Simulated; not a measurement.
## Charge state +1 of Mg_Ga in GaN (F-43m)

How does the lattice of GaN (F-43m) respond to Mg_Ga at charge +1, and which states lie at the filling edge? The model is a cell of 54 host atoms with 1 Ga taken out and 1 Mg put in.

Method: plane-wave PAW DFT, r2SCAN and HSE06; relaxation and single points of a defect supercell at fixed charge in a uniform background.

### 1. The starting structure

The cell holds 54 atoms: 26 Ga, 27 N and 1 Mg. Cell: a = 9.542 Å, b = 9.542 Å, c = 9.542 Å, α = 60.0°, β = 60.0°, γ = 60.0°. It derives from GaN (space group F-43m). Nearest the centre at fractional (0.333, 0.667, 0.667): Mg35 at 0.00 Å, N36 at 1.95 Å, N34 at 1.95 Å, N30 at 1.95 Å, N18 at 1.95 Å, Ga5 at 3.18 Å, Ga13 at 3.18 Å, Ga17 at 3.18 Å. The cell carries charge +1.

Structure file:

```xyz
54
Lattice="0.0000 6.7473 6.7473 6.7473 0.0000 6.7473 6.7473 6.7473 0.0000" Properties=species:S:1:pos:R:3 pbc="T T T"
Ga    0.0000    0.0000    0.0000
N     1.1245    1.1245    1.1245
Ga    2.2491    2.2491    0.0000
N     3.3736    3.3736    1.1245
Ga    4.4982    4.4982    0.0000
N     5.6227    5.6227    1.1245
Ga    2.2491    0.0000    2.2491
N     3.3736    1.1245    3.3736
Ga    4.4981    2.2491    2.2491
N     5.6228    3.3736    3.3736
Ga    6.7473    4.4982    2.2491
N     7.8719    5.6227    3.3736
Ga    4.4982    0.0000    4.4982
N     5.6227    1.1245    5.6227
Ga    6.7473    2.2491    4.4982
N     7.8719    3.3736    5.6227
Ga    8.9964    4.4982    4.4982
N    10.1209    5.6227    5.6227
Ga    0.0000    2.2491    2.2491
N     1.1245    3.3736    3.3736
Ga    2.2491    4.4981    2.2491
N     3.3736    5.6228    3.3736
Ga    4.4982    6.7473    2.2491
N     5.6227    7.8719    3.3736
Ga    2.2491    2.2491    4.4981
N     3.3736    3.3736    5.6228
Ga    4.4981    4.4981    4.4981
N     5.6228    5.6228    5.6228
Ga    6.7473    6.7473    4.4981
N     7.8719    7.8719    5.6228
Ga    4.4982    2.2491    6.7473
N     5.6227    3.3736    7.8719
Ga    6.7473    4.4981    6.7473
N     7.8719    5.6228    7.8719
Mg    8.9964    6.7473    6.7473
N    10.1209    7.8719    7.8719
Ga    0.0000    4.4982    4.4982
N     1.1245    5.6227    5.6227
Ga    2.2491    6.7473    4.4982
N     3.3736    7.8719    5.6227
Ga    4.4982    8.9964    4.4982
N     5.6227   10.1209    5.6227
Ga    2.2491    4.4982    6.7473
N     3.3736    5.6227    7.8719
Ga    4.4981    6.7473    6.7473
N     5.6228    7.8719    7.8719
Ga    6.7473    8.9964    6.7473
N     7.8719   10.1209    7.8719
Ga    4.4982    4.4982    8.9964
N     5.6227    5.6227   10.1209
Ga    6.7473    6.7473    8.9964
N     7.8719    7.8719   10.1209
Ga    8.9964    8.9964    8.9964
N    10.1209   10.1209   10.1209
```

Screening for the image-charge correction: ε∞ = 6.00, ε0 = 10.56, computed on the host (DFPT, PBEsol).

The cell's shortest repeat is 9.5 Å.

The run is spin-polarised, with the moment locked to 2 μB.

### 2. Relaxation, r2SCAN

Each atom starts 0.05 Å or so off its site in a random direction: a symmetric start keeps its symmetry, and would miss off-centre moves and Jahn–Teller distortions. Forces are taken on a 2×2×2 shifted mesh. The cell holds 1 electron fewer than the neutral one, with a uniform background that keeps it neutral on the whole. The moment is locked at 2 μB to get this spin state; other moments, where tried, are runs of their own.

qp1_M2.relax/input.yaml reads:

```yaml
crystal:
  lattice:
    - [0.0, 2.24909695, 2.24909695]
    - [2.24909695, 0.0, 2.24909695]
    - [2.24909695, 2.24909695, 0.0]
  atoms:
    - { symbol: Ga, position: [0.0, 0.0, 0.0] }
    - { symbol: "N", position: [0.25, 0.25, 0.25] }
  supercell: [3, 3, 3]
  defects: [{ substitution: { at: 34, symbol: Mg } }]
total_charge: 1
basis:
  ecutwfc: 500
  xc_grid: 2
hamiltonian:
  xc: r2scan
  pseudopotentials: { kind: paw, paw: { folder: soft_1 } }
kpoints:
  mp_grid: { grid: [2, 2, 2], shift: [0.5, 0.5, 0.5] }
magnetization:
  spin_polarized: true
  initial_magnetization: 2
  spin_locking: { lock_magnetization: hard }
scf:
  occupations: { method: fixed }
  max_iter: 80
output:
  forces: true
  charged_corrections:
    epsilon: 6.0
    static_epsilon: 10.56
    defect_position: [0.333333, 0.666667, 0.666667]
relax:
  f_tol: 0.02
  max_steps: 60
  random_displacement: { amplitude: 0.05, seed: 9603 }
checkpoint:
  write: "../qp1_M2.relax.run"
  compress: false
  write_wavefunctions: true
  write_every: 100000
```

Launch:

```sh
> dft run input.yaml --threads 32 --pin off --max-ram 84787MiB --backend cuda --events-out ev --progress --plain --runs-dir out --max-vram 78GiB
```

Numbers of over 12 decimals in the logs are rounded to 6 here.

The program printed:

```text
[... repeated set-up lines and file paths are left out, and long positions are rounded to six places ...]
Warning: This run holds its total moment fixed (magnetization.spin_locking.lock_magnetization: hard) and mixes its density by anderson or broyden (scf.mixing.algorithm, typed or taken by auto). [...]
Engine: dft, aarch64-unknown-linux-gnu
Pseudopotentials: kind: paw
Pseudopotential: Ga, paw, valence charge 13, recommended cutoff 500 eV (meta_gga), soft_1/Ga.paw
Pseudopotential: N, paw, valence charge 5, recommended cutoff 500 eV (meta_gga), soft_1/N.paw
Pseudopotential: Mg, paw, valence charge 10, recommended cutoff 500 eV (meta_gga), soft_1/Mg.paw
Functional definition: r2SCAN
  parameter k0 = 0.174
  parameter k1 = 0.065
  parameter a1 = 4.9479
  exchange = r2scan_x(k0 = k0, k1 = k1, a1 = a1)
  correlation = r2scan_c
[...]
Crystal: 54 atoms, lattice volume = 614.353 Å³
Basis set: ecut = 500 eV, 15593 PW (Γ), exchange–correlation on 144×144×144 points (8 copies of the dense FFT grid, shifted against one another)
Bands: 296, of which v1, the nominal top of the filled ones, is band 241 counted from 1 (240 counted from 0)
Symmetry: 1 space group operations
k-points: 4 of 8 (time reversal used)
Non-local potential: Ga, projectors of the file, l = 0: 2, l = 1: 2, l = 2: 3, l = 3: 1
Non-local potential: N, projectors of the file, l = 0: 2, l = 1: 2, l = 2: 1
Non-local potential: Mg, projectors of the file, l = 0: 3, l = 1: 2, l = 2: 1
PAW form: soft (Blöchl's): semilocal exchange-correlation on the pseudo side does not see the compensation charge
PAW frozen core: Ga, regenerated for the run's functional (the file was generated under x = pbe(κ = 0.804, μ = 0.219515), c = pbe(β = 0.066725))
PAW frozen core: N, regenerated for the run's functional (the file was generated under x = pbe(κ = 0.804, μ = 0.219515), c = pbe(β = 0.066725))
PAW frozen core: Mg, regenerated for the run's functional (the file was generated under x = pbe(κ = 0.804, μ = 0.219515), c = pbe(β = 0.066725))
PAW one-centre angular grid: Ga, 590 points (default); XC on 160 Gauss nodes
PAW one-centre angular grid: N, 302 points (default); XC on 160 Gauss nodes
PAW one-centre angular grid: Mg, 302 points (default); XC on 224 Gauss nodes
Initial density: superposition of atomic densities (chi_scale 0.1, normalization cell, long waves kept (reshape's long-wave potential 0.07 eV rms))
Starting moments: Σ|m| = 2 μB on 54 of 54 sites
Initial wavefunctions: pseudopotential atomic-orbital guess
[...]
Functional: x = r2scan, c = r2scan; τ floored in thin density (d = 2e-4 eV/Å³)
SCF iter   1: F=—  HF=-110919.160058 eV  |Δ(HF+E_count)|=         —  Δρ=6.06e-2 (↑5.93e-2 ↓6.06e-2)  dr2=6.94e1  dr2_τ=1.84e0  dr2_m=9.15e-2  M=2.000 μB ∫|m|=2.037 μB  Hψ=6259
preconditioner: auto → Resta (q_TF=auto, 2.620 Å⁻¹)  ε∞=4.4  [insulator: Δε(μ)=0.064 eV  Ē_g=17.797 eV  n_scr=168 (ndim 8)  ℏωp=32.6 eV  f_vac=0.000  ε∞_Penn≈4.4]
spin=Collinear: Resta preconditioning applied to the charge; magnetization (m = ρ↑ − ρ↓) channel mixes plain (no charge-response kernel on spin).
SCF iter   2: F=—  HF=-110907.098466 eV  |Δ(HF+E_count)|=    1.21e1  Δρ=3.88e-2 (↑3.88e-2 ↓3.74e-2)  dr2=2.50e1  dr2_τ=1.00e-1  dr2_m=1.28e-2  M=2.000 μB ∫|m|=2.365 μB  Hψ=4395  κ⁻¹=1.0e0(r=1)
[...]
SCF iter  13: F=-110904.560952 eV  HF=-110904.560939 eV  |Δ(HF+E_count)|=   4.07e-5  Δρ=2.28e-5 (↑2.28e-5 ↓2.25e-5)  dr2=4.49e-6  dr2_τ=5.35e-8  dr2_m=2.51e-8  M=2.000 μB ∫|m|=2.411 μB  Hψ=6256
SCF 1 converged in 13 iterations: F = -110904.560952 eV  dr2 = 4.49e-6
  greatest PAW one-centre occupation: 1.000 electrons in one spin orbital (limit 2), on the Mg atom at site 34 (counted from 0), in its partial waves of l = 0
relax step   1: F+E_penalty+E_count = -110904.56095249 eV  Δ(F+E_penalty+E_count) = +0.000e0 eV  max|allowed force component| = 2.105e0 eV/Å  Δτ_max = 0.0000 Å  (13 SCF iters, dr2 threshold 1.00e-5 eV, accepted)
[... the SCF cycles and remarks between the steps are left out from here to the last step ...]
relax step   2: F+E_penalty+E_count = -110905.66878241 eV  Δ(F+E_penalty+E_count) = -1.108e0 eV  max|allowed force component| = 1.099e0 eV/Å  Δτ_max = 0.0623 Å  (9 SCF iters, dr2 threshold 1.00e-4 eV, accepted)
relax step   3: F+E_penalty+E_count = -110906.08656039 eV  Δ(F+E_penalty+E_count) = -4.178e-1 eV  max|allowed force component| = 5.599e-2 eV/Å  Δτ_max = 0.0624 Å  (9 SCF iters, dr2 threshold 7.55e-5 eV, accepted)
relax step   4: F+E_penalty+E_count = -110906.08706063 eV  Δ(F+E_penalty+E_count) = -5.002e-4 eV  max|allowed force component| = 2.476e-2 eV/Å  Δτ_max = 0.0155 Å  (10 SCF iters, accepted)
[...]
SCF 5 converged in 10 iterations: F = -110906.087571 eV  dr2 = 7.79e-9
relax step   5: F+E_penalty+E_count = -110906.08757061 eV  Δ(F+E_penalty+E_count) = -5.100e-4 eV  max|allowed force component| = 9.946e-3 eV/Å  Δτ_max = 0.0079 Å  (10 SCF iters, accepted)
[...]
SCF iter   2: F=-110906.087571 eV  HF=-110906.087571 eV  |Δ(HF+E_count)|=   9.28e-9  Δρ=5.75e-7 (↑5.66e-7 ↓5.75e-7)  dr2=4.63e-9  dr2_τ=3.61e-11  dr2_m=5.74e-12  M=2.000 μB ∫|m|=2.410 μB  Hψ=4328
SCF 6 converged in 2 iterations: F = -110906.087571 eV  dr2 = 4.63e-9
[...]
NSCF: frozen V_eff on 4 k-points
the band table was solved once a step of the walk had ended and its energy, with any forces and stress, was formed, with the checks that follow a solve (7812 applications of the Hamiltonian). They found nothing against the state; [...]
SCF converged after 2 iterations
Stability not checked: this state was not tested for a lower state beside it, because the mixer in use, unlike msr1, does not test its closes by its own steps (another_mixer; see scf.mixing.algorithm and scf.lower_state_search)
Magnetization: 2.0000 μB (242.0000 up, 240.0000 down)
Absolute magnetization: 2.4124 μB (∫|ρ↑−ρ↓|, with the PAW one-centre terms)
Spin contamination: 0.0062 ħ² per cell (⟨S²⟩ above its minimum at these occupations)
Per-site moments (μB) at R_I (Å): [(0.000813573, 0.803268), (0.029376, 0.802457), (0.000796077, 0.802899), [... 6 left out ...]
Free energy (F): -110906.087571 eV
Harris-Foulkes:  -110906.087571 eV  (|F-HF|=9.12e-9)
Internal energy: -110906.087571 eV  (E = F + TS)
E sigma→0 (E₀):  -110906.087571 eV
Fermi energy:    9.137974 (↑ 9.163254, ↓ 8.952005) eV
--- Per-component energies (eV) ---
  E_band       = -754.360171
  E_kinetic    = 6436.112639
  E_local      = -38630.268581  (includes V_loc(G=0)·N_el)
  E_nonlocal   = -1149.518933
  E_hartree    = 23978.439411
  E_xc         = -3086.130163
  E_vxc        = -3746.299472  (∫ρ·V_xc dr)
  E_paw        = -56105.992245  (= ΣΔE_a)
  E_vpaw       = -11826.583852  (= ΣTr[D̂ρ^β])
  E_aug_tail   = 0.000454  (compensation charges beyond the density's cutoff)
  E_vtau       = 205.319026  (kinetic-family band-sum trace: ∫τ·v_τ [+ j·A + Jᵃ·Aᵃ] dr)
  E_ewald      = -42330.925997
  E_core_change = -17.804157  (= ΣΔE_core)
  E_smearing   = -0.000000  (= −TS)
  E_closure    = -0.000000  (closes the sum)
  E_deformation_potential = 17.990634  (in the stress; not in F)
  Σ components = -110906.087571   (vs F -110906.087571, Δ=0.00e0)
--- Forces (eV/Å), atoms counted from 1 ---
  atom   1  Ga     0.00058368    -0.00083387    -0.00059444
  atom   2  N      0.00021973     0.00185009     0.00154406
  [... 2 atoms left out ...]
  atom   5  Ga    -0.00068169     0.00209928     0.00287427
  [... 1 atom left out ...]
  [... 48 more lines of this table ...]
  max |Σ_I F_I| component: 4.69e-3 eV/Å
--- Charged-cell corrections in eV (Makov–Payne, q = +1.000 e, ε = 10.560) ---
  F (periodic)     = -110906.087571  (uncorrected; the corrections below are reported, never added to it)
  E_corr1          = +0.231646  (monopole, q²α_M/2εL)
  F Makov-Payne    = -110905.855925  (F + E_corr1; no measured alignment; for a localised charge, not one spread in a band: unchecked)
  no potential alignment in this run, which stands beside a crystal: run the host's input off dft write-host-input, and read the two finished runs by dft place-levels (neither reads a slab, a wire or a sheet, whose cell leaves a vacuum)
--- Band table (eV; the first three rows and the last of 8) ---
  k-point 0 ↑: bands = ["-66.4344", "-31.5576", "-31.5519", "-31.5518", "-7.4083", "-6.9425", "-6.7534", "-6.7534", "-6.7235", "-6.6349", [... rest cut ...]
  k-point 1 ↑: bands = ["-66.4344", "-31.5576", "-31.5519", "-31.5518", "-7.2264", "-7.0673", "-6.9139", "-6.8231", "-6.7895", "-6.6421", [... rest cut ...]
--- Relaxed structure (5 steps of the walk, 5 accepted, 0 SCFs on fresh bases) ---
  F+E_penalty+E_count = -110906.08757061 eV   max|allowed force component| = 9.946e-3 eV/Å
  atoms:
    - { symbol: Ga, position: [-0.001043, 0.000422, 0.000221] }
    - { symbol: N, position: [0.082213, 0.083772, 0.083556] }
    [... 2 atoms left out ...]
    - { symbol: Ga, position: [-0.001161, 0.000580, 0.666844] }
    [... 1 atom left out ...]
  [... 48 more lines of this table ...]
```

It took 11 s on 1 × NVIDIA GB200 with 32 threads of Arm Neoverse V2, shared host; peak memory 3.6 GiB.

Step by step:

```
step  energy less that of the first step (eV)  largest force component (eV/Å)
   1                                   0.0000                          2.1050
   2                                  -1.1078                          1.0991
   3                                  -1.5256                          0.0560
   4                                  -1.5261                          0.0248
   5                                  -1.5266                          0.0099
```

The atoms that moved most (Å, from the sites as typed, ahead of the random displacement, the mean shift of all atoms taken out):

```
atom      dx      dy      dz  length
 N36   0.059   0.059   0.059   0.103
 N18   0.054  -0.054  -0.054   0.093
 N30  -0.054   0.054  -0.054   0.093
 N34  -0.053  -0.054   0.054   0.093
Ga23   0.003  -0.005   0.003   0.006
Ga31   0.002   0.003  -0.005   0.006
Ga53  -0.005   0.002   0.002   0.006
```

The largest force component ends at 0.0099 eV/Å, within the tolerance of 0.02 eV/Å. The energy fell by 1.53 eV, counted from the randomly displaced start.

Neighbours of Mg35 at the end:

```
atom  distance (Å)
 N30         2.041
 N34         2.041
 N18         2.041
 N36         2.050
Ga29         3.179
Ga33         3.179
Ga17         3.179
Ga47         3.181
Ga25         3.181
Ga51         3.181
Ga13         3.181
Ga21         3.181
 Ga5         3.182
Ga53         3.184
Ga31         3.184
Ga23         3.184
```

[end of part 1 of 2]

[Logs are printed without paths, hosts, clocks, repeated set-up lines and the standing remarks that a program may print on its own settings, such as how far it seeks lower states.]

[Hosts, paths, dates, database ids (printed as entryN), source tags and the programs' standing remarks are cut or masked in the printed files.]

[A defect's name tells the site on which it was built; relaxed atoms can leave that site.]

[For some hosts the program warned that the k-mesh of the response run may be too coarse for force constants and the static dielectric constant; such warnings are not shown here.]
